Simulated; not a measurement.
# The antisite P_B in BP (F-43m) at charge −1

One charge state (−1) of a antisite in BP (F-43m), run in a cell of 54 host atoms with 1 B taken out and 1 P put in.

Method: plane-wave PAW DFT, r2SCAN; relaxation and single points of a defect supercell at fixed charge in a uniform background.

## 1. Set-up

The cell holds 54 atoms: 26 B and 28 P. Cell: a = 9.623 Å, b = 9.623 Å, c = 9.623 Å, α = 60.0°, β = 60.0°, γ = 60.0°. It derives from BP (space group F-43m). Nearest the centre at fractional (0.667, 0.333, 0.667): P47 at 0.00 Å, P22 at 1.96 Å, P40 at 1.96 Å, P24 at 1.96 Å, P28 at 1.96 Å, B41 at 3.21 Å, B35 at 3.21 Å, B29 at 3.21 Å. The cell carries charge −1.

Structure file:

```xyz
54
Lattice="0.0000 6.8046 6.8046 6.8046 0.0000 6.8046 6.8046 6.8046 0.0000" Properties=species:S:1:pos:R:3 pbc="T T T"
B     0.0000    0.0000    0.0000
P     3.4023    3.4023    3.4023
B     2.2682    2.2682    0.0000
P     5.6705    5.6705    3.4023
B     4.5364    4.5364    0.0000
P     7.9386    7.9386    3.4023
B     2.2682    0.0000    2.2682
P     5.6705    3.4023    5.6705
B     4.5364    2.2682    2.2682
P     7.9386    5.6705    5.6705
B     6.8046    4.5364    2.2682
P    10.2068    7.9386    5.6705
B     4.5364    0.0000    4.5364
P     7.9386    3.4023    7.9386
B     6.8046    2.2682    4.5364
P    10.2068    5.6705    7.9386
B     9.0727    4.5364    4.5364
P    12.4750    7.9386    7.9386
B     0.0000    2.2682    2.2682
P     3.4023    5.6705    5.6705
B     2.2682    4.5364    2.2682
P     5.6705    7.9386    5.6705
B     4.5364    6.8046    2.2682
P     7.9386   10.2068    5.6705
B     2.2682    2.2682    4.5364
P     5.6705    5.6705    7.9386
B     4.5364    4.5364    4.5364
P     7.9386    7.9386    7.9386
B     6.8046    6.8046    4.5364
P    10.2068   10.2068    7.9386
B     4.5364    2.2682    6.8046
P     7.9386    5.6705   10.2068
B     6.8046    4.5364    6.8046
P    10.2068    7.9386   10.2068
B     9.0727    6.8046    6.8046
P    12.4750   10.2068   10.2068
B     0.0000    4.5364    4.5364
P     3.4023    7.9386    7.9386
B     2.2682    6.8046    4.5364
P     5.6705   10.2068    7.9386
B     4.5364    9.0727    4.5364
P     7.9386   12.4750    7.9386
B     2.2682    4.5364    6.8046
P     5.6705    7.9386   10.2068
B     4.5364    6.8046    6.8046
P     7.9386   10.2068   10.2068
P     6.8046    9.0727    6.8046
P    10.2068   12.4750   10.2068
B     4.5364    4.5364    9.0727
P     7.9386    7.9386   12.4750
B     6.8046    6.8046    9.0727
P    10.2068   10.2068   12.4750
B     9.0727    9.0727    9.0727
P    12.4750   12.4750   12.4750
```

Screening for the image-charge correction: ε∞ = 9.31, ε0 = 9.42, computed on the host (DFPT, PBEsol, on the r2SCAN cell), and a cell off the functional's own equilibrium shifts the ionic part.

The cell's shortest repeat is 9.6 Å.

The run is spin-polarised, with the moment locked to 1 μB.

## 2. Relaxing the atoms, r2SCAN

Each atom starts 0.05 Å or so off its site in a random direction: a symmetric start keeps its symmetry, and would miss off-centre moves and Jahn–Teller distortions. Forces are taken on a 2×2×2 shifted mesh. The cell holds 1 electron more than the neutral one, with a uniform background that keeps it neutral on the whole. The electron count is odd, so at least one spin is unpaired; this run locks the moment at 1 μB.

Contents of qm1_M1.relax/input.yaml:

```yaml
crystal:
  lattice:
    - [0.0, 2.26818541, 2.26818541]
    - [2.26818541, 0.0, 2.26818541]
    - [2.26818541, 2.26818541, 0.0]
  atoms:
    - { symbol: B, position: [0.0, 0.0, 0.0] }
    - { symbol: P, position: [0.75, 0.75, 0.75] }
  supercell: [3, 3, 3]
  defects: [{ substitution: { at: 46, symbol: P } }]
total_charge: -1
basis:
  ecutwfc: 500
  xc_grid: 2
hamiltonian:
  xc: r2scan
  pseudopotentials: { kind: paw, paw: { folder: soft_1 } }
kpoints:
  mp_grid: { grid: [2, 2, 2], shift: [0.5, 0.5, 0.5] }
magnetization:
  spin_polarized: true
  initial_magnetization: 1
  spin_locking: { lock_magnetization: hard }
scf:
  occupations: { method: fixed }
  max_iter: 100
output:
  forces: true
  charged_corrections: { epsilon: 9.31, static_epsilon: 9.42 }
relax:
  f_tol: 0.02
  max_steps: 80
  random_displacement: { amplitude: 0.05, seed: 5101 }
checkpoint:
  write: "../qm1_M1.relax.run"
  compress: false
  write_wavefunctions: true
  write_every: 100000
```

Command:

```sh
> dft run input.yaml --threads 4 --pin off --max-ram 7536MiB --backend cpu --events-out ev --progress --plain --runs-dir out
```

Numbers of over 12 decimals in the logs are rounded to 6 here.

What it wrote:

```text
[... repeated set-up lines and file paths are left out, and long positions are rounded to six places ...]
Warning: This run holds its total moment fixed (magnetization.spin_locking.lock_magnetization: hard) and mixes its density by anderson or broyden (scf.mixing.algorithm, typed or taken by auto). [...]
Engine: dft, aarch64-unknown-linux-gnu
Pseudopotentials: kind: paw
Pseudopotential: B, paw, valence charge 3, recommended cutoff 500 eV (meta_gga), soft_1/B.paw
Pseudopotential: P, paw, valence charge 5, recommended cutoff 500 eV (meta_gga), soft_1/P.paw
Functional definition: r2SCAN
  parameter k0 = 0.174
  parameter k1 = 0.065
  parameter a1 = 4.9479
  exchange = r2scan_x(k0 = k0, k1 = k1, a1 = a1)
  correlation = r2scan_c
Crystal: 54 atoms, lattice volume = 630.129 Å³
Basis set: ecut = 500 eV, 16049 PW (Γ), exchange–correlation on 144×144×144 points (8 copies of the dense FFT grid, shifted against one another)
Bands: 164, of which v1, the nominal top of the filled ones, is band 110 counted from 1 (109 counted from 0)
Symmetry: 1 space group operations
k-points: 4 of 8 (time reversal used)
Non-local potential: B, projectors of the file, l = 0: 2, l = 1: 2, l = 2: 1
Non-local potential: P, projectors of the file, l = 0: 2, l = 1: 2, l = 2: 1
PAW form: soft (Blöchl's): semilocal exchange-correlation on the pseudo side does not see the compensation charge
PAW frozen core: B, regenerated for the run's functional (the file was generated under x = pbe(κ = 0.804, μ = 0.219515), c = pbe(β = 0.066725))
PAW frozen core: P, regenerated for the run's functional (the file was generated under x = pbe(κ = 0.804, μ = 0.219515), c = pbe(β = 0.066725))
PAW one-centre angular grid: B, 302 points (default); XC on 223 of its mesh's 2233 points in the sphere
PAW one-centre angular grid: P, 302 points (default); XC on 160 Gauss nodes
Initial density: superposition of atomic densities (chi_scale 0.1, normalization cell)
Starting moments: Σ|m| = 1 μB on 54 of 54 sites
Initial wavefunctions: pseudopotential atomic-orbital guess
Functional: x = r2scan, c = r2scan; τ floored in thin density (d = 2e-4 eV/Å³)
SCF iter   1: F=—  HF=-25343.889452 eV  |F-HF|=—  |Δ(HF+E_count)|=         —  Δρ=4.23e-2 (↑4.18e-2 ↓4.23e-2)  dr2=4.89e1  dr2_τ=1.41e0  dr2_m=6.00e-3  M=1.000 μB ∫|m|=1.000 μB  β_m=1.20  ethr=3.10e-3  ⟨swp⟩=7.5  Hψ=5134  notcnv=0  defer=404
preconditioner: auto → Resta (q_TF=auto, 2.288 Å⁻¹)  ε∞=4.5  [insulator: Δε(μ)=0.029 eV  Ē_g=11.735 eV  n_scr=136 (ndim 8)  ℏωp=21.9 eV  f_vac=0.000  ε∞_Penn≈4.5]
spin=Collinear: Resta preconditioning applied to the charge; magnetization (m = ρ↑ − ρ↓) channel mixes plain (no charge-response kernel on spin).
SCF iter   2: F=—  HF=-25337.622857 eV  |F-HF|=—  |Δ(HF+E_count)|=    6.27e0  Δρ=2.91e-2 (↑2.91e-2 ↓2.91e-2)  dr2=2.14e1  dr2_τ=4.97e-2  dr2_m=9.86e-4  M=1.000 μB ∫|m|=1.015 μB  β_m=1.20  ethr=3.10e-3  ⟨swp⟩=3.1  Hψ=2067  notcnv=0  defer=411  κ⁻¹=1.0e0(r=1)
SCF iter   3: F=—  HF=-25334.501924 eV  |F-HF|=—  |Δ(HF+E_count)|=    3.12e0  Δρ=1.08e-2 (↑1.08e-2 ↓1.08e-2)  dr2=2.72e0  dr2_τ=1.07e-2  dr2_m=3.78e-4  M=1.000 μB ∫|m|=1.074 μB  β_m=1.20  ethr=3.10e-3  ⟨swp⟩=3.4  Hψ=1874  notcnv=0  defer=416  κ⁻¹=6.3e-2(r=2)
SCF iter   4: F=—  HF=-25334.361841 eV  |F-HF|=—  |Δ(HF+E_count)|=   1.40e-1  Δρ=5.25e-3 (↑5.22e-3 ↓5.25e-3)  dr2=7.39e-1  dr2_τ=2.16e-3  dr2_m=1.10e-4  M=1.000 μB ∫|m|=1.080 μB  β_m=1.20  ethr=1.24e-3  ⟨swp⟩=2.0  Hψ=1394  notcnv=0  defer=418  κ⁻¹=1.0e-2(r=3)
SCF iter   5: F=—  HF=-25334.331720 eV  |F-HF|=—  |Δ(HF+E_count)|=   3.01e-2  Δρ=1.18e-3 (↑1.18e-3 ↓1.15e-3)  dr2=5.35e-2  dr2_τ=3.93e-4  dr2_m=2.06e-4  M=1.000 μB ∫|m|=1.059 μB  β_m=1.20  ethr=3.37e-4  ⟨swp⟩=4.0  Hψ=1636  notcnv=0  defer=420  κ⁻¹=2.9e-4(r=4)
SCF iter   6: F=—  HF=-25334.337944 eV  |F-HF|=—  |Δ(HF+E_count)|=   6.22e-3  Δρ=7.47e-4 (↑7.34e-4 ↓7.47e-4)  dr2=1.42e-2  dr2_τ=8.70e-5  dr2_m=4.41e-5  M=1.000 μB ∫|m|=1.066 μB  β_m=1.20  ethr=2.44e-5  ⟨swp⟩=4.8  Hψ=1873  notcnv=0  defer=420  κ⁻¹=1.0e-4(r=5)
SCF iter   7: F=—  HF=-25334.339616 eV  |F-HF|=—  |Δ(HF+E_count)|=   1.67e-3  Δρ=4.34e-4 (↑4.24e-4 ↓4.34e-4)  dr2=2.56e-3  dr2_τ=7.77e-5  dr2_m=9.63e-6  M=1.000 μB ∫|m|=1.059 μB  β_m=1.20  ethr=6.47e-6  ⟨swp⟩=3.6  Hψ=1633  notcnv=0  defer=420  κ⁻¹=5.6e-5(r=6)
SCF iter   8: F=—  HF=-25334.340522 eV  |F-HF|=—  |Δ(HF+E_count)|=   9.07e-4  Δρ=2.09e-4 (↑2.09e-4 ↓2.00e-4)  dr2=6.67e-4  dr2_τ=1.12e-5  dr2_m=7.89e-6  M=1.000 μB ∫|m|=1.061 μB  β_m=1.20  ethr=1.17e-6  ⟨swp⟩=2.5  Hψ=2206  notcnv=0  defer=420  κ⁻¹=5.3e-6(r=7)
SCF iter   9: F=—  HF=-25334.340732 eV  |F-HF|=—  |Δ(HF+E_count)|=   2.10e-4  Δρ=1.22e-4 (↑1.22e-4 ↓1.20e-4)  dr2=2.31e-4  dr2_τ=2.99e-6  dr2_m=5.18e-7  M=1.000 μB ∫|m|=1.062 μB  β_m=1.20  ethr=3.05e-7  ⟨swp⟩=2.1  Hψ=1807  notcnv=0  defer=420  κ⁻¹=3.3e-6(r=8)
SCF iter  10: F=—  HF=-25334.340837 eV  |F-HF|=—  |Δ(HF+E_count)|=   1.05e-4  Δρ=4.14e-5 (↑3.19e-5 ↓4.14e-5)  dr2=2.41e-5  dr2_τ=2.26e-7  dr2_m=1.81e-6  M=1.000 μB ∫|m|=1.063 μB  β_m=1.20  ethr=1.05e-7  ⟨swp⟩=3.0  Hψ=1823  notcnv=0  defer=420  κ⁻¹=6.5e-7(r=8)
SCF iter  11: F=—  HF=-25334.340857 eV  |F-HF|=—  |Δ(HF+E_count)|=   2.00e-5  Δρ=1.53e-5 (↑1.53e-5 ↓1.44e-5)  dr2=5.21e-6  dr2_τ=7.35e-8  dr2_m=3.89e-7  M=1.000 μB ∫|m|=1.062 μB  β_m=1.20  ethr=4.57e-9  ⟨swp⟩=6.4  Hψ=4585  notcnv=0  κ⁻¹=2.5e-6(r=8)
SCF iter  12: F=—  HF=-25334.340859 eV  |F-HF|=—  |Δ(HF+E_count)|=   2.17e-6  Δρ=6.30e-6 (↑6.30e-6 ↓5.59e-6)  dr2=1.12e-6  dr2_τ=2.30e-8  dr2_m=3.34e-8  M=1.000 μB ∫|m|=1.062 μB  β_m=1.20  ethr=2.38e-9  ⟨swp⟩=5.4  Hψ=3771  notcnv=0  κ⁻¹=9.4e-7(r=8)
SCF iter  13: F=-25334.340859 eV  HF=-25334.340859 eV  |F-HF|=1.40e-7  |Δ(HF+E_count)|=   1.63e-7  Δρ=2.62e-6 (↑2.62e-6 ↓2.51e-6)  dr2=1.23e-7  dr2_τ=8.58e-9  dr2_m=4.72e-9  M=1.000 μB ∫|m|=1.062 μB  ethr=5.13e-10  ⟨swp⟩=4.4  Hψ=3374  notcnv=0
SCF 1 converged in 13 iterations: F = -25334.340859 eV  dr2 = 1.23e-7
  greatest PAW one-centre occupation: 0.785 electrons in one spin orbital (limit 2), on the P atom at site 23 (counted from 0), in its partial waves of l = 0
relax step   1: F+E_penalty+E_count = -25334.34085893 eV  Δ(F+E_penalty+E_count) = +0.000e0 eV  max|allowed force component| = 4.441e0 eV/Å  Δτ_max = 0.0000 Å  (13 SCF iters, dr2 threshold 1.00e-5 eV, accepted)
[... the SCF cycles and remarks between the steps are left out from here to the last step ...]
relax step   2: F+E_penalty+E_count = -25337.42670018 eV  Δ(F+E_penalty+E_count) = -3.086e0 eV  max|allowed force component| = 1.388e0 eV/Å  Δτ_max = 0.1807 Å  (9 SCF iters, dr2 threshold 1.00e-4 eV, accepted)
[...]
SCF iter   3: F=—  HF=-25337.970125 eV  |F-HF|=—  |Δ(HF+E_count)|=   2.91e-7  Δρ=1.79e-5 (↑1.61e-5 ↓1.79e-5)  dr2=8.47e-6  dr2_τ=1.05e-8  dr2_m=2.19e-8  M=1.000 μB ∫|m|=1.073 μB  β_m=1.20  ethr=1.16e-8  ⟨swp⟩=2.5  Hψ=1810  notcnv=0  defer=420  κ⁻¹=2.8e-1(r=2)
SCF iter   4: F=—  HF=-25337.970124 eV  |F-HF|=—  |Δ(HF+E_count)|=   1.05e-6  Δρ=9.13e-6 (↑5.62e-6 ↓9.13e-6)  dr2=8.54e-7  dr2_τ=6.63e-9  dr2_m=1.33e-7  M=1.000 μB ∫|m|=1.073 μB  β_m=1.20  ethr=3.87e-9  ⟨swp⟩=2.5  Hψ=1810  notcnv=0  defer=420  κ⁻¹=2.7e-2(r=3)
SCF iter   5: F=—  HF=-25337.970125 eV  |F-HF|=—  |Δ(HF+E_count)|=   1.17e-6  Δρ=3.39e-6 (↑3.39e-6 ↓2.99e-6)  dr2=2.03e-7  dr2_τ=6.62e-10  dr2_m=4.31e-9  M=1.000 μB ∫|m|=1.073 μB  β_m=1.20  ethr=3.90e-10  ⟨swp⟩=3.0  Hψ=2466  notcnv=0  defer=420  κ⁻¹=3.7e-3(r=4)
SCF iter   6: F=—  HF=-25337.970125 eV  |F-HF|=—  |Δ(HF+E_count)|=   7.84e-8  Δρ=1.47e-6 (↑1.30e-6 ↓1.47e-6)  dr2=3.36e-8  dr2_τ=1.69e-10  dr2_m=1.99e-9  M=1.000 μB ∫|m|=1.073 μB  β_m=1.20  ethr=4.57e-11  ⟨swp⟩=4.8  Hψ=3721  notcnv=0  κ⁻¹=1.1e-3(r=5)
SCF iter   7: F=—  HF=-25337.970125 eV  |F-HF|=—  |Δ(HF+E_count)|=   2.18e-8  Δρ=6.21e-7 (↑6.21e-7 ↓6.10e-7)  dr2=7.86e-9  dr2_τ=3.48e-11  dr2_m=4.46e-10  M=1.000 μB ∫|m|=1.073 μB  β_m=1.20  ethr=1.53e-11  ⟨swp⟩=4.0  Hψ=3460  notcnv=0  κ⁻¹=3.2e-4(r=6)
SCF iter   8: F=-25337.970125 eV  HF=-25337.970125 eV  |F-HF|=2.73e-10  |Δ(HF+E_count)|=   4.98e-9  Δρ=2.72e-7 (↑2.50e-7 ↓2.72e-7)  dr2=1.53e-9  dr2_τ=7.52e-12  dr2_m=4.44e-11  M=1.000 μB ∫|m|=1.073 μB  ethr=3.59e-12  ⟨swp⟩=3.9  Hψ=3106  notcnv=0
SCF 10 converged in 8 iterations: F = -25337.970125 eV  dr2 = 1.53e-9
relax step  10: F+E_penalty+E_count = -25337.97012539 eV  Δ(F+E_penalty+E_count) = -1.952e-5 eV  max|allowed force component| = 4.402e-3 eV/Å  Δτ_max = 0.0024 Å  (8 SCF iters, accepted)
NSCF: frozen V_eff on 4 k-points
the band table was solved once a step of the walk had ended and its energy, with any forces and stress, was formed, with the checks that follow a solve (7870 applications of the Hamiltonian). They found nothing against the state; [...]
iter 1 solved again at ethr=1.00e-12 eV; its pass at ethr=3.10e-3 eV (dr2=1.53e-9 eV) is discarded
SCF iter   1: F=—  HF=-25337.970125 eV  |F-HF|=—  |Δ(HF+E_count)|=         —  Δρ=2.72e-7 (↑2.50e-7 ↓2.72e-7)  dr2=1.53e-9  dr2_τ=7.54e-12  dr2_m=4.48e-11  M=1.000 μB ∫|m|=1.073 μB  β_m=1.20  ethr=1.00e-12  ⟨swp⟩=3.0  Hψ=4532  notcnv=0
SCF iter   2: F=-25337.970125 eV  HF=-25337.970125 eV  |F-HF|=9.09e-11  |Δ(HF+E_count)|=  7.64e-11  Δρ=1.93e-7 (↑1.93e-7 ↓1.84e-7)  dr2=8.58e-10  dr2_τ=3.51e-12  dr2_m=3.32e-12  M=1.000 μB ∫|m|=1.073 μB  ethr=1.00e-12  ⟨swp⟩=2.0  Hψ=2220  notcnv=0
SCF 11 converged in 2 iterations: F = -25337.970125 eV  dr2 = 8.58e-10
NSCF: frozen V_eff on 4 k-points
the band table was solved once a step of the walk had ended and its energy, with any forces and stress, was formed, with the checks that follow a solve (4917 applications of the Hamiltonian). They found nothing against the state; [...]
SCF converged after 2 iterations
Stability not checked: this state was not tested for a lower state beside it, because the mixer in use, unlike msr1, does not test its closes by its own steps (another_mixer; see scf.mixing.algorithm and scf.lower_state_search)
Magnetization: 1.0000 μB (110.0000 up, 109.0000 down)
Absolute magnetization: 1.0749 μB (∫|ρ↑−ρ↓|, with the PAW one-centre terms)
Spin contamination: 0.0066 ħ² per cell (⟨S²⟩ above its minimum at these occupations)
Per-site moments (μB) at R_I (Å): [(0.00162127, 0.808995), (0.00306937, 0.802738), (0.00227725, 0.808743), [... 51 left out ...]
Free energy (F): -25337.970125 eV
Harris-Foulkes:  -25337.970125 eV  (|F-HF|=9.09e-11)
Internal energy: -25337.970125 eV  (E = F + TS)
E sigma→0 (E₀):  -25337.970125 eV
Fermi energy:    11.170060 (↑ 11.321066, ↓ 10.822728) eV
--- Per-component energies (eV) ---
  E_band       = 552.841919
  E_kinetic    = 3315.021058
  E_local      = -1628.840976  (includes V_loc(G=0)·N_el)
  E_nonlocal   = 1077.040088
  E_hartree    = 464.048114
  E_xc         = -2794.352403
  E_vxc        = -2992.467224  (∫ρ·V_xc dr)
  E_paw        = -17919.400502  (= ΣΔE_a)
  E_vpaw       = -282.149500  (= ΣTr[D̂ρ^β])
  E_aug_tail   = 0.000007  (compensation charges beyond the density's cutoff)
  E_vtau       = 136.142238  (kinetic-family band-sum trace: ∫τ·v_τ [+ j·A + Jᵃ·Aᵃ] dr)
  E_ewald      = -7848.462431
  E_core_change = -3.023081  (= ΣΔE_core)
  E_smearing   = -0.000000  (= −TS)
  E_closure    = 0.000000  (closes the sum)
  E_deformation_potential = -16.417020  (in the stress; not in F)
  Σ components = -25337.970125   (vs F -25337.970125, Δ=0.00e0)
--- Forces (eV/Å), atoms counted from 1 ---
  atom   1  B      0.00034461     0.00026224     0.00003652
  atom   2  P      0.00053618    -0.00049777    -0.00004203
  [... 19 atoms left out ...]
  atom  22  P      0.00138181     0.00054080     0.00210520
  [... 1 atom left out ...]
  atom  24  P     -0.00119373    -0.00163105     0.00037817
  atom  25  B     -0.00031966     0.00096923    -0.00008647
  [... 2 atoms left out ...]
  atom  28  P      0.00065204    -0.00440955     0.00033220
  atom  29  B     -0.00052469    -0.00095764    -0.00016262
  [... 5 atoms left out ...]
  atom  35  B     -0.00105759     0.00026255     0.00085284
  [... 4 atoms left out ...]
  atom  40  P     -0.00262292    -0.00034039    -0.00002975
  atom  41  B     -0.00061750     0.00004539    -0.00049176
  [... 3 atoms left out ...]
  atom  45  B     -0.00031425    -0.00086345    -0.00085830
  [... 1 atom left out ...]
  atom  47  P      0.00218024     0.00431689    -0.00137077
  [... 7 atoms left out ...]
  max |Σ_I F_I| component: 1.53e-3 eV/Å
--- Charged-cell corrections in eV (Makov–Payne, q = -1.000 e, ε = 9.420) ---
  F (periodic)     = -25337.970125  (uncorrected; the corrections below are reported, never added to it)
  E_corr1          = +0.257494  (monopole, q²α_M/2εL)
  F Makov-Payne    = -25337.712631  (F + E_corr1; no measured alignment; for a localised charge, not one spread in a band: unchecked)
  no potential alignment in this run, which stands beside a crystal: run the host's input off dft write-host-input, and read the two finished runs by dft place-levels (neither reads a slab, a wire or a sheet, whose cell leaves a vacuum)
--- Band table (eV; the first three rows and the last of 8) ---
  k-point 0 ↑: bands = ["-7.0592", "-6.0411", "-5.5042", "-5.2615", [... 156 left out ...] "15.7564", "15.7575", "16.6914", "16.7937"]
  k-point 1 ↑: bands = ["-6.7923", "-6.3015", "-5.9442", "-5.5830", [... 156 left out ...] "15.7565", "15.8378", "15.8812", "15.9302"]
  [... further k-points left out ...]
--- Relaxed structure (10 steps of the walk, 10 accepted, 0 SCFs on fresh bases) ---
  F+E_penalty+E_count = -25337.97012539 eV   max|allowed force component| = 4.402e-3 eV/Å
  atoms:
    - { symbol: B, position: [0.000423, -0.000435, -2.066514194570504e-5] }
    - { symbol: P, position: [0.250932, 0.249704, 0.249836] }
    [... 19 atoms left out ...]
    - { symbol: P, position: [0.574538, 0.240753, 0.574616] }
    [... 1 atom left out ...]
    - { symbol: P, position: [0.573728, 0.239936, 0.943499] }
    - { symbol: B, position: [0.330237, 0.333532, 0.002186] }
    [... 2 atoms left out ...]
    - { symbol: P, position: [0.573653, 0.610097, 0.573896] }
    - { symbol: B, position: [0.330637, 0.334068, 0.667653] }
    [... 5 atoms left out ...]
    - { symbol: B, position: [0.330197, 0.669098, 0.666939] }
    [... 4 atoms left out ...]
    - { symbol: P, position: [0.943894, 0.239857, 0.573890] }
    - { symbol: B, position: [0.667841, -0.003137, 0.667649] }
    [... 3 atoms left out ...]
    - { symbol: B, position: [0.667867, 0.334090, 0.330360] }
    [... 1 atom left out ...]
    - { symbol: P, position: [0.671575, 0.337890, 0.667531] }
    [... 7 atoms left out ...]
```

Run time: 18 min. Hardware: 4 threads of Arm Neoverse N1, shared host; peak memory 3.5 GiB; 70 min of CPU time.

Relaxation path:

```
step  energy less that of the first step (eV)  largest force component (eV/Å)
   1                                   0.0000                          4.4413
   2                                  -3.0858                          1.3875
   3                                  -3.5629                          0.5790
   4                                  -3.5845                          0.6561
   5                                  -3.6276                          0.1001
   6                                  -3.6289                          0.0348
   7                                  -3.6292                          0.0190
   8                                  -3.6292                          0.0122
   9                                  -3.6292                          0.0070
  10                                  -3.6293                          0.0044
```

The atoms that moved most (Å, from the sites as typed, ahead of the random displacement, the mean shift of all atoms taken out):

```csv
atom,dx,dy,dz,length
P24,0.116,0.116,-0.135,0.212
P40,-0.132,0.120,0.115,0.212
P28,0.119,-0.131,0.115,0.212
P22,-0.121,-0.121,-0.124,0.211
P47,0.038,0.038,0.063,0.083
B5,-0.021,0.020,-0.006,0.030
B35,0.020,-0.021,-0.006,0.030
B37,-0.008,0.018,-0.021,0.029
```

The largest force component ends at 0.0044 eV/Å, within the tolerance of 0.02 eV/Å. The energy fell by 3.63 eV, counted from the randomly displaced start.

Neighbours of P47 at the end:

```
atom  distance (Å)
 P28         2.141
 P40         2.141
 P24         2.171
 P22         2.256
 B53         3.162
 B11         3.162
 B43         3.176
 B51         3.217
  B9         3.217
 B35         3.237
  B5         3.238
 B25         3.254
 B37         3.254
```

[end of part 1 of 2]

[Logs are printed without paths, hosts, clocks, repeated set-up lines and the standing remarks that a program may print on its own settings, such as how far it seeks lower states.]

[Hosts, paths, dates, database ids (printed as entryN), source tags and the programs' standing remarks are cut or masked in the printed files.]

[A defect's name tells the site on which it was built; relaxed atoms can leave that site.]

[For some hosts the program warned that the k-mesh of the response run may be too coarse for force constants and the static dielectric constant; such warnings are not shown here.]
